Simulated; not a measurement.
## RaF2: band edges, effective masses and transport

How do electrons and holes move in RaF2? Find the band edges, their curvature and the transport coefficients against doping.

Method: DFT PBEsol, scalar-relativistic, plane waves, PAW.

The database entry behind the starting cell is an old determination (1936), so it need not match the best structure at ambient conditions.

## (1) The structure

Symmetry: Fm-3m, No. 225, cubic system. The conventional cell has a = 6.368 Å, b = 6.368 Å, c = 6.368 Å, α = 90.00°, β = 90.00°, γ = 90.00°. Nearest to Ra lie 8 F at 2.76 Å. Nearest to F lie 4 Ra at 2.76 Å. Farther neighbours and most contacts between anions are not listed.

## (2) A first look on a coarse mesh

A cheap first run: it tells metal from semiconductor and sets the mesh and the occupations of what follows.

Contents of input.yaml:

```yaml
crystal:
  lattice:
    - [0.0, 3.184, 3.184]
    - [3.184, 0.0, 3.184]
    - [3.184, 3.184, 0.0]
  atoms:
    - { symbol: Ra, position: [0.0, 0.0, 0.0] }
    - { symbol: F, position: [0.25, 0.25, 0.25] }
    - { symbol: F, position: [0.75, 0.75, 0.75] }
kpoints:
  mp_grid: { grid: [6, 6, 6] }
hamiltonian:
  xc: pbesol
scf:
  occupations: { method: gaussian, width: 0.05 }
output:
  forces: true
  stress: true
  eigenvalues: true
```

Run with:

```bash
> dft run input.yaml --threads 16 --pin off --max-ram 61440MiB --backend cuda --events-out ev --progress --plain --runs-dir out
```

Numbers of over 12 decimals in the logs are rounded to 6 here.

Output:

```text
Engine: dft, aarch64-unknown-linux-gnu
Pseudopotentials: kind: paw
Pseudopotential: Ra, paw, valence charge 20, recommended cutoff 540 eV (normal), Ra.paw
Pseudopotential: F, paw, valence charge 7, recommended cutoff 420 eV (normal), F.paw
Functional definition: PBEsol
  exchange = pbesol_x
  correlation = pbesol_c
device memory: the entry about to start is reckoned to put 1.1 GiB on a device that reports 182.5 GiB free
GPU FFT provider: cuFFT
GPU libraries: cuBLAS 13.8.1, cuFFT 12.4.0, cuSOLVER 12.3.2
GPU matrix products: emulated (plane waves: as basis.precision tells), large ones in fixed point in workspaces of 1.00 GiB
Crystal: 3 atoms, lattice volume = 64.558 Å³
Basis set: ecut = 540 eV, 1837 PW (Γ), exchange–correlation on 80×80×80 points (8 copies of the dense FFT grid, shifted against one another)
Bands: 21, of which v1, the nominal top of the filled ones, is band 17 counted from 1 (16 counted from 0)
Symmetry: 48 space group operations
Space group: Fm-3m (ITA 225), of the structure as read, at distance tolerance 4.0e-5 Å
k-points: 16 of 216
Non-local potential: Ra, projectors of the file, l = 0: 3, l = 1: 3, l = 2: 3, l = 3: 3
Non-local potential: F, projectors of the file, l = 0: 2, l = 1: 2, l = 2: 1
PAW form: soft (Blöchl's): semilocal exchange-correlation on the pseudo side does not see the compensation charge
PAW frozen core: Ra, regenerated for the run's functional, and the local potential with it (the file was generated under x = pbe(κ = 0.804, μ = 0.219515), c = pbe(β = 0.066725))
PAW frozen core: F, regenerated for the run's functional, and the local potential with it (the file was generated under x = pbe(κ = 0.804, μ = 0.219515), c = pbe(β = 0.066725))
PAW one-centre angular grid: Ra, 590 points (default); XC on 64 Gauss nodes
PAW one-centre angular grid: F, 110 points (default); XC on 64 Gauss nodes
Initial density: superposition of atomic densities (chi_scale 0.1, normalization cell, long waves kept (reshape's long-wave potential 0.00 eV rms))
Initial wavefunctions: pseudopotential atomic-orbital guess
GPU buffer pool allocated for 64000 grid points (all kernels)
GPU transforms: local potential and band sums: pruned to the plane-wave sphere, on 36×40×40
Functional: x = pbesol(κ = 0.804, μ = 0.123457), c = pbesol(β = 0.046)
SCF iter   1: F=—  HF=-16800.466238 eV  |F-HF|=—  |Δ(HF+E_count)|=         —  Δρ=2.34e-1  dr2=3.31e1  ethr=3.10e-3  ⟨swp⟩=11.9  Hψ=2484  notcnv=0
preconditioner: auto → none  [insulator: Δε(μ)=2.296 eV  Ē_g=12.792 eV  σ=0.050 eV  W_gap=1.00  n_scr=14 (ndim 8)  ℏωp=21.7 eV  f_vac=0.027  D(μ)=0.00/eV (n_scr^D=0)  ε∞_Penn≈3.9]
SCF iter   2: F=—  HF=-16797.101546 eV  |F-HF|=—  |Δ(HF+E_count)|=    3.36e0  Δρ=1.97e-1  dr2=1.60e1  ethr=3.10e-3  ⟨swp⟩=5.8  Hψ=1107  notcnv=0
SCF iter   3: F=—  HF=-16792.114919 eV  |F-HF|=—  |Δ(HF+E_count)|=    4.99e0  Δρ=3.14e-2  dr2=5.73e-1  ethr=3.10e-3  ⟨swp⟩=4.8  Hψ=960  notcnv=0
SCF iter   4: F=—  HF=-16792.065565 eV  |F-HF|=—  |Δ(HF+E_count)|=   4.94e-2  Δρ=1.65e-2  dr2=1.23e-1  ethr=1.69e-3  ⟨swp⟩=2.6  Hψ=720  notcnv=0
SCF iter   5: F=—  HF=-16792.040209 eV  |F-HF|=—  |Δ(HF+E_count)|=   2.54e-2  Δρ=1.41e-3  dr2=1.21e-3  ethr=3.61e-4  ⟨swp⟩=3.1  Hψ=649  notcnv=0
SCF iter   6: F=—  HF=-16792.041369 eV  |F-HF|=—  |Δ(HF+E_count)|=   1.16e-3  Δρ=3.12e-4  dr2=4.55e-5  ethr=3.55e-6  ⟨swp⟩=2.0  Hψ=578  notcnv=0
SCF iter   7: F=—  HF=-16792.041593 eV  |F-HF|=—  |Δ(HF+E_count)|=   2.24e-4  Δρ=5.91e-5  dr2=2.52e-6  ethr=1.34e-7  ⟨swp⟩=2.0  Hψ=478  notcnv=0
SCF iter   8: F=—  HF=-16792.041594 eV  |F-HF|=—  |Δ(HF+E_count)|=   4.95e-7  Δρ=2.72e-5  dr2=4.97e-7  ethr=7.40e-9  ⟨swp⟩=2.2  Hψ=467  notcnv=0
SCF iter   9: F=-16792.041594 eV  HF=-16792.041594 eV  |F-HF|=7.34e-9  |Δ(HF+E_count)|=   9.15e-8  Δρ=3.54e-6  dr2=1.03e-8  ethr=2.94e-10  ⟨swp⟩=9.5  Hψ=2022  notcnv=0
SCF 1 converged in 9 iterations: F = -16792.041594 eV  dr2 = 1.03e-8
  greatest PAW one-centre occupation: 0.994 electrons in one spin orbital (limit 2), on the Ra atom at site 0 (counted from 0), in its partial waves of l = 2
SCF converged after 9 iterations
Free energy (F): -16792.041594 eV
Harris-Foulkes:  -16792.041594 eV  (|F-HF|=7.34e-9)
Internal energy: -16792.041594 eV  (E = F + TS)
E sigma→0 (E₀):  -16792.041594 eV
Fermi energy:    7.623018 eV
--- Per-component energies (eV) ---
  E_band       = -599.301577
  E_kinetic    = 738.707414
  E_local      = -4094.707284  (includes V_loc(G=0)·N_el)
  E_nonlocal   = 636.222272
  E_hartree    = 1537.419115
  E_xc         = -752.977137
  E_vxc        = -400.772417  (∫ρ·V_xc dr)
  E_paw        = -11647.007369  (= ΣΔE_a)
  E_vpaw       = -553.587812  (= ΣTr[D̂ρ^β])
  E_aug_tail   = 0.001364  (compensation charges beyond the density's cutoff)
  E_ewald      = -3210.003068
  E_core_change = 0.303100  (= ΣΔE_core)
  E_smearing   = -0.000000  (= −TS)
  E_closure    = 0.000000  (closes the sum)
  Σ components = -16792.041594   (vs F -16792.041594, Δ=0.00e0)
--- Forces (eV/Å), atoms counted from 1 ---
  atom   1  Ra    -0.00000000    -0.00000000    -0.00000000
  atom   2  F     -0.00000000     0.00000000     0.00000000
  atom   3  F      0.00000000     0.00000000     0.00000000
  max |Σ_I F_I| component: 1.39e-17 eV/Å
--- Stress (GPa, compression-positive) ---
       -0.961537      -0.000000      -0.000000
        0.000000      -0.961537       0.000000
       -0.000000       0.000000      -0.961537
  P = ⅓ Tr σ = -0.9615 GPa (-9.615 kbar)
--- Band table (eV; the first three rows and the last of 16) ---
  k-point 0: bands = [... 13 lower, 3.1844, 4.4929, 4.4929, 4.4929, 10.6068, 14.3775, 14.3775, 16.4906]
  k-point 1: bands = [... 13 lower, 3.4772, 4.2961, 4.4854, 4.4854, 11.2816, 14.2843, 14.2843, 16.0759]
  k-point 2: bands = [... 13 lower, 3.9366, 4.1173, 4.5018, 4.5018, 12.5993, 14.1957, 14.1957, 14.9489]
  k-point 15: bands = [... 13 lower, 4.2837, 4.3144, 4.3769, 4.4454, 12.0357, 14.3666, 15.1077, 15.6390]
```

The job ended after 1.5 s (1 × NVIDIA GB200 with 16 threads of Arm Neoverse V2, shared host; peak memory 1.1 GiB; 2.1 s of CPU time).

In the SCF lines HF is the Harris–Foulkes energy and dr2 the Hartree energy of the density residual, in eV; the loop may stop once dr2 is under the threshold and the program's other checks hold. Hψ counts applications of the Hamiltonian.

This step gave:

- free energy: -16792.0416 eV
- pressure: -0.9615 GPa
- energy per atom: -5597.3472 eV
- volume per atom: 21.52 Å³/atom
- VBM k: 0.1667, 0.3333, -0.5
- CBM k: 0, 0, 0
- gap on the ground-state mesh: 5.969 eV
- direct gap on the ground-state mesh: 6.114 eV

The cell starts near rest (-1.0 GPa), and the mesh shows a gap of 5.97 eV.

## (3) The cell as tabulated

The cell keeps its given size, so that the results do not carry the functional's error in volume. Symmetry or small forces leave the ions in place.

Edit input.yaml of step 2 so:

```diff
@@ -14,3 +14,3 @@
 scf:
-  occupations: { method: gaussian, width: 0.05 }
+  occupations: { method: gaussian, width: 0.02 }
 output:
@@ -19 +19,2 @@
   eigenvalues: true
+  populations: true
```

Output:

```text
[...]
GPU FFT provider: cuFFT
GPU libraries: cuBLAS 13.8.1, cuFFT 12.4.0, cuSOLVER 12.3.2
[...]
Crystal: 3 atoms, lattice volume = 64.558 Å³
Basis set: ecut = 540 eV, 1837 PW (Γ), exchange–correlation on 80×80×80 points (8 copies of the dense FFT grid, shifted against one another)
Bands: 21, of which v1, the nominal top of the filled ones, is band 17 counted from 1 (16 counted from 0)
Symmetry: 48 space group operations
[...]
k-points: 16 of 216
[...]
GPU buffer pool allocated for 64000 grid points (all kernels)
[...]
SCF iter   1: F=—  HF=-16800.466280 eV  |F-HF|=—  |Δ(HF+E_count)|=         —  Δρ=2.34e-1  dr2=3.31e1  ethr=3.10e-3  ⟨swp⟩=12.1  Hψ=2552  notcnv=0
[...]
SCF iter   9: F=-16792.041594 eV  HF=-16792.041594 eV  |F-HF|=6.62e-9  |Δ(HF+E_count)|=   8.75e-8  Δρ=3.33e-6  dr2=9.43e-9  ethr=2.94e-10  ⟨swp⟩=8.7  Hψ=1937  notcnv=0
SCF 1 converged in 9 iterations: F = -16792.041594 eV  dr2 = 9.43e-9
[...]
SCF converged after 9 iterations
Free energy (F): -16792.041594 eV
[...]
Internal energy: -16792.041594 eV  (E = F + TS)
E sigma→0 (E₀):  -16792.041594 eV
Fermi energy:    7.622462 eV
[...]
--- Stress (GPa, compression-positive) ---
       -0.961546       0.000000      -0.000000
       -0.000000      -0.961546      -0.000000
        0.000000       0.000000      -0.961546
  P = ⅓ Tr σ = -0.9615 GPa (-9.615 kbar)
--- Band table (eV; the first three rows and the last of 16) ---
  k-point 0: bands = [... 13 lower, 3.1844, 4.4929, 4.4929, 4.4929, 10.6068, 14.3775, 14.3775, 16.4906]
  k-point 1: bands = [... 13 lower, 3.4772, 4.2961, 4.4854, 4.4854, 11.2816, 14.2843, 14.2843, 16.0759]
  k-point 2: bands = [... 13 lower, 3.9366, 4.1173, 4.5018, 4.5018, 12.5993, 14.1957, 14.1957, 14.9489]
  k-point 15: bands = [... 13 lower, 4.2837, 4.3144, 4.3769, 4.4454, 12.0357, 14.3666, 15.1077, 15.6390]
--- Löwdin populations: 3 sites ---
  site symbol       q [e]
     0     Ra     18.2139
     1      F      7.7825
     2      F      7.7825
  spilling = 0.006500 (of n_electrons = 34.000000)
```

Wall time 2.6 s (1 × NVIDIA GB200 with 16 threads); peak memory 1.1 GiB.

At this level the gap is 5.97 eV on the k-mesh of the self-consistent run, which can miss the band edges.

## (4) Band mesh and path

Transport needs the bands over the whole zone. They are solved at fixed density on 12×12×12 points, with empty bands.

input.yaml, the sections that differ from step 3:

```yaml
kpoints:
  mp_grid: { grid: [6, 6, 6] }
  band_path:
    path:
      - [[0.0, 0.0, 0.0], [0.5, 0.0, 0.5], [0.5, 0.25, 0.75], [0.375, 0.375, 0.75], [0.0, 0.0, 0.0], [0.5, 0.5, 0.5], [0.625, 0.25, 0.625], [0.5, 0.25, 0.75], [0.5, 0.5, 0.5], [0.375, 0.375, 0.75]]
      - [[0.625, 0.25, 0.625], [0.5, 0.0, 0.5]]
    npoints: 8
scf:
  occupations: { method: gaussian, width: 0.01 }
  n_extra_bands: 9
output:
  eigenvalues: true
  boltztrap: { nscf_kmesh: [12, 12, 12] }
checkpoint:
  read: start.run
  write: ck
  compress: false
  write_wavefunctions: false
  write_every: 100000
# crystal, hamiltonian: as in step 3
```

Output:

```text
Warning: checkpoint.read: basis.xc_grid differs: saved 2, current 1 (points along each axis for each point of the dense box; where the key is left out runs that use forces, runs that use the stress, dielectric runs by a finite field, finite-displacement phonons, runs of phonons.displacement_patterns under a GGA or a meta-GGA, phonons by method: dfpt, dielectric runs by the response, runs on support functions, runs on [...]
[...]
GPU FFT provider: cuFFT
GPU libraries: cuBLAS 13.8.1, cuFFT 12.4.0, cuSOLVER 12.3.2
[...]
Crystal: 3 atoms, lattice volume = 64.558 Å³
Basis set: ecut = 540 eV, 1837 PW (Γ)
Bands: 26, of which v1, the nominal top of the filled ones, is band 17 counted from 1 (16 counted from 0)
Symmetry: 48 space group operations
[...]
k-points: 16 of 216
[...]
GPU buffer pool allocated for 64000 grid points (all kernels)
[...]
iter 1 solved again at ethr=7.17e-7 eV; its pass at ethr=3.10e-3 eV (dr2=2.44e-4 eV) is discarded
SCF iter   1: F=—  HF=-16792.041538 eV  |F-HF|=—  |Δ(HF+E_count)|=         —  Δρ=3.39e-6  dr2=8.59e-9  ethr=7.17e-7  ⟨swp⟩=3.8  Hψ=3709  notcnv=0
eigensolver tolerance schedule: the retry pair's looser diagonalisation over-reported the residual by 28391.36 of it (diagonalisation noise at an unbounded share of the residual, at the tolerance the schedule requests for it); recorded, not acted on — ethr = c·dr2/N_el stays at c = 1.0e-1
[...]
SCF iter   2: F=—  HF=-16792.041653 eV  |F-HF|=—  |Δ(HF+E_count)|=   1.15e-4  Δρ=2.87e-6  dr2=2.06e-9  ethr=2.53e-11  ⟨swp⟩=7.3  Hψ=2030  notcnv=0
SCF iter   3: F=-16792.041653 eV  HF=-16792.041653 eV  |F-HF|=1.82e-11  |Δ(HF+E_count)|=  4.04e-10  Δρ=7.45e-7  dr2=3.00e-10  ethr=6.06e-12  ⟨swp⟩=1.0  Hψ=1072  notcnv=0
SCF 1 converged in 3 iterations: F = -16792.041653 eV  dr2 = 3.00e-10
[...]
NSCF: frozen V_eff on 82 k-points, pencils in batches of 32, up to order 116
[...]
SCF converged after 3 iterations
Free energy (F): -16792.041653 eV
[...]
Internal energy: -16792.041653 eV  (E = F + TS)
E sigma→0 (E₀):  -16792.041653 eV
Fermi energy:    7.622456 eV
[...]
--- Band table (eV; the first three rows and the last of 16) ---
  k-point 0: bands = [... 13 lower, 3.1845, 4.4930, 4.4930, 4.4930, 10.6069, 14.3775, 14.3775, 16.4907, ... 5 higher]
  k-point 1: bands = [... 13 lower, 3.4773, 4.2962, 4.4855, 4.4855, 11.2816, 14.2844, 14.2844, 16.0760, ... 5 higher]
  k-point 2: bands = [... 13 lower, 3.9367, 4.1174, 4.5019, 4.5019, 12.5994, 14.1958, 14.1958, 14.9489, ... 5 higher]
  k-point 15: bands = [... 13 lower, 4.2838, 4.3145, 4.3770, 4.4455, 12.0357, 14.3666, 15.1077, 15.6390, ... 5 higher]
```

The job ended after 1.9 s (1 × NVIDIA GB200 with 16 threads; peak memory 1.1 GiB; 2.7 s of CPU time).

This step gave:

```yaml
free_energy: -16792.0417 eV
```

The electronic bands at the labelled points (eV, zero at the Fermi level of the run; v1 is the highest filled band, c1 the lowest empty one):

```tsv
point	v4	v3	v2	v1	c1	c2	c3	c4
Γ	-4.44	-3.13	-3.13	-3.13	2.98	6.75	6.75	8.87
halfway	-3.91	-3.90	-3.03	-3.03	4.58	6.09	7.36	7.52
X	-3.42	-3.28	-3.09	-3.09	4.23	6.30	8.65	9.56
halfway	-3.37	-3.30	-3.19	-3.14	4.35	6.55	7.78	8.45
W	-3.33	-3.31	-3.26	-3.26	4.49	7.21	7.29	7.29
halfway	-3.33	-3.32	-3.21	-3.18	4.49	6.84	7.32	7.82
K	-3.33	-3.32	-3.18	-3.15	4.50	6.66	7.41	8.19
halfway	-3.78	-3.69	-3.21	-2.99	4.76	6.43	6.51	7.87
Γ	-4.44	-3.13	-3.13	-3.13	2.98	6.75	6.75	8.87
halfway	-3.86	-3.48	-3.13	-3.13	4.32	6.60	6.60	7.96
L	-3.77	-3.25	-3.09	-3.09	5.92	6.25	6.56	6.56
halfway	-3.80	-3.27	-3.12	-3.05	5.11	6.42	6.80	7.59
U	-3.33	-3.32	-3.18	-3.15	4.50	6.66	7.41	8.19
halfway	-3.33	-3.32	-3.21	-3.18	4.49	6.84	7.32	7.82
W	-3.33	-3.31	-3.26	-3.26	4.49	7.21	7.29	7.29
halfway	-3.74	-3.28	-3.13	-3.06	4.97	6.55	6.89	7.57
L	-3.77	-3.25	-3.09	-3.09	5.92	6.25	6.56	6.56
halfway	-3.80	-3.27	-3.12	-3.05	5.11	6.42	6.80	7.59
K	-3.33	-3.32	-3.18	-3.15	4.50	6.66	7.41	8.19
jump to U	-3.33	-3.32	-3.18	-3.15	4.50	6.66	7.41	8.19
halfway	-3.34	-3.29	-3.15	-3.11	4.30	6.42	8.11	8.96
X	-3.42	-3.28	-3.09	-3.09	4.23	6.30	8.65	9.56
```

The electronic bands as a text plot (rows in eV, shown from -4.5 to 6.6 only):

```
    6.3 |  ++   ++++        ++++         +  +        ++ + ++  +++
    5.9 |    +                           +++           +++
    5.4 |                               +             +   +
    4.9 |                 ++++         +    ++      ++     +
    4.5 |    ++++  +++++++            +       ++++++        ++++
    4.0 |   +    ++           ++     +                          +
    3.6 |  +                    +   +
    3.1 |++                      +++
    2.6 |
    2.2 |
    1.7 |
    1.2 |
    0.8 |
    0.3 |
   -0.1 |
   -0.6 |
   -1.1 |
   -1.5 |
   -2.0 |
   -2.5 |
   -2.9 |***********     ***********************    *************
   -3.4 | **   ******************* ******************************
   -3.8 |   ****          ******      *********     **********
   -4.3 |**** *************  *************   ********       *****
         Γ       X    W  K        Γ      L     U  W     L   K|U X
```

The path shows an indirect gap of 5.94 eV (valence top between K and Γ, conduction bottom at Γ). The least direct gap is 6.11 eV.

## (5) Search between mesh points

An extremum need not lie on a mesh point. Small steps around each candidate give slope and curvature, and a Newton step moves towards the true extremum.

input.yaml, the sections that differ from step 4:

```yaml
kpoints:
  mp_grid: { grid: [6, 6, 6] }
output:
  eigenvalues: true
  eigenstates:
    kpoints:
      - [0.0, 0.25, -0.25]
      - [0.0, 0.286084392, -0.213915608]
      - [0.036084392, 0.25, -0.213915608]
      - [0.036084392, 0.286084392, -0.25]
      - [0.025515518, 0.275515518, -0.198968964]
      - [-0.025515518, 0.275515518, -0.25]
      - [0.025515518, 0.301031036, -0.224484482]
      - [-0.025515518, 0.25, -0.224484482]
      - [0.051031036, 0.275515518, -0.224484482]
      - [0.0, 0.224484482, -0.224484482]
      - [0.0, 0.213915608, -0.286084392]
      - [-0.036084392, 0.25, -0.286084392]
      - [-0.036084392, 0.213915608, -0.25]
      - [-0.025515518, 0.224484482, -0.301031036]
      - [0.025515518, 0.224484482, -0.25]
      - [-0.025515518, 0.198968964, -0.275515518]
      - [0.025515518, 0.25, -0.275515518]
      - [-0.051031036, 0.224484482, -0.275515518]
      - [0.0, 0.275515518, -0.275515518]
# crystal, hamiltonian, scf, checkpoint: as in step 4
```

Output:

```text
[...]
GPU FFT provider: cuFFT
GPU libraries: cuBLAS 13.8.1, cuFFT 12.4.0, cuSOLVER 12.3.2
[...]
Crystal: 3 atoms, lattice volume = 64.558 Å³
Basis set: ecut = 540 eV, 1837 PW (Γ)
Bands: 26, of which v1, the nominal top of the filled ones, is band 17 counted from 1 (16 counted from 0)
Symmetry: 48 space group operations
[...]
k-points: 16 of 216
[...]
GPU buffer pool allocated for 64000 grid points (all kernels)
[...]
SCF iter   3: F=-16792.041653 eV  HF=-16792.041653 eV  |F-HF|=1.82e-11  |Δ(HF+E_count)|=  4.04e-10  Δρ=7.45e-7  dr2=3.00e-10  ethr=6.06e-12  ⟨swp⟩=1.0  Hψ=1072  notcnv=0
SCF 1 converged in 3 iterations: F = -16792.041653 eV  dr2 = 3.00e-10
[...]
SCF converged after 3 iterations
Free energy (F): -16792.041653 eV
[...]
Internal energy: -16792.041653 eV  (E = F + TS)
E sigma→0 (E₀):  -16792.041653 eV
Fermi energy:    7.622456 eV
[...]
--- Band table (eV; the first three rows and the last of 16) ---
  k-point 0: bands = [... 13 lower, 3.1845, 4.4930, 4.4930, 4.4930, 10.6069, 14.3775, 14.3775, 16.4907, ... 5 higher]
  k-point 1: bands = [... 13 lower, 3.4773, 4.2962, 4.4855, 4.4855, 11.2816, 14.2844, 14.2844, 16.0760, ... 5 higher]
  k-point 2: bands = [... 13 lower, 3.9367, 4.1174, 4.5019, 4.5019, 12.5994, 14.1958, 14.1958, 14.9489, ... 5 higher]
  k-point 15: bands = [... 13 lower, 4.2838, 4.3145, 4.3770, 4.4455, 12.0357, 14.3666, 15.1077, 15.6390, ... 5 higher]
```

Wall time 1.5 s (1 × NVIDIA GB200 with 16 threads); peak memory 1.1 GiB.

## (6) Search between mesh points

input.yaml, the sections that differ from step 5:

```yaml
output:
  eigenvalues: true
  eigenstates:
    kpoints:
      - [0.0, 0.243779413, -0.243779413]
      - [0.0, 0.255807543, -0.231751282]
      - [0.012028131, 0.243779413, -0.231751282]
      - [0.012028131, 0.255807543, -0.243779413]
      - [0.008505173, 0.252284585, -0.226769067]
      - [-0.008505173, 0.252284585, -0.243779413]
      - [0.008505173, 0.260789758, -0.23527424]
      - [-0.008505173, 0.243779413, -0.23527424]
      - [0.017010345, 0.252284585, -0.23527424]
      - [0.0, 0.23527424, -0.23527424]
      - [0.0, 0.231751282, -0.255807543]
      - [-0.012028131, 0.243779413, -0.255807543]
      - [-0.012028131, 0.231751282, -0.243779413]
      - [-0.008505173, 0.23527424, -0.260789758]
      - [0.008505173, 0.23527424, -0.243779413]
      - [-0.008505173, 0.226769067, -0.252284585]
      - [0.008505173, 0.243779413, -0.252284585]
      - [-0.017010345, 0.23527424, -0.252284585]
      - [0.0, 0.252284585, -0.252284585]
# crystal, kpoints, hamiltonian, scf, checkpoint: as in step 5
```

Output:

```text
[...]
GPU FFT provider: cuFFT
GPU libraries: cuBLAS 13.8.1, cuFFT 12.4.0, cuSOLVER 12.3.2
[...]
Crystal: 3 atoms, lattice volume = 64.558 Å³
Basis set: ecut = 540 eV, 1837 PW (Γ)
Bands: 26, of which v1, the nominal top of the filled ones, is band 17 counted from 1 (16 counted from 0)
Symmetry: 48 space group operations
[...]
k-points: 16 of 216
[...]
--- Band table (eV; the first three rows and the last of 16) ---
  k-point 0: bands = [... 13 lower, 3.1845, 4.4930, 4.4930, 4.4930, 10.6069, 14.3775, 14.3775, 16.4907, ... 5 higher]
  k-point 1: bands = [... 13 lower, 3.4773, 4.2962, 4.4855, 4.4855, 11.2816, 14.2844, 14.2844, 16.0760, ... 5 higher]
  k-point 2: bands = [... 13 lower, 3.9367, 4.1174, 4.5019, 4.5019, 12.5994, 14.1958, 14.1958, 14.9489, ... 5 higher]
  k-point 15: bands = [... 13 lower, 4.2838, 4.3145, 4.3770, 4.4455, 12.0357, 14.3666, 15.1077, 15.6390, ... 5 higher]
[key lines of the parts left out:]
SCF converged after 3 iterations
Free energy (F): -16792.041653 eV
Fermi energy:    7.622456 eV
```

Run time: 1.6 s. Hardware: 1 × NVIDIA GB200 with 16 threads; peak memory 1.1 GiB.

[end of part 1 of 2]

[Launcher and loader lines and one remark on files are left out of these logs.]

[Logs are printed without paths, hosts, clocks, repeated set-up lines and the standing remarks that a program may print on its own settings, such as how far it seeks lower states.]

[Hosts, paths, dates, database ids (printed as entryN), source tags and the programs' standing remarks are cut or masked in the printed files.]
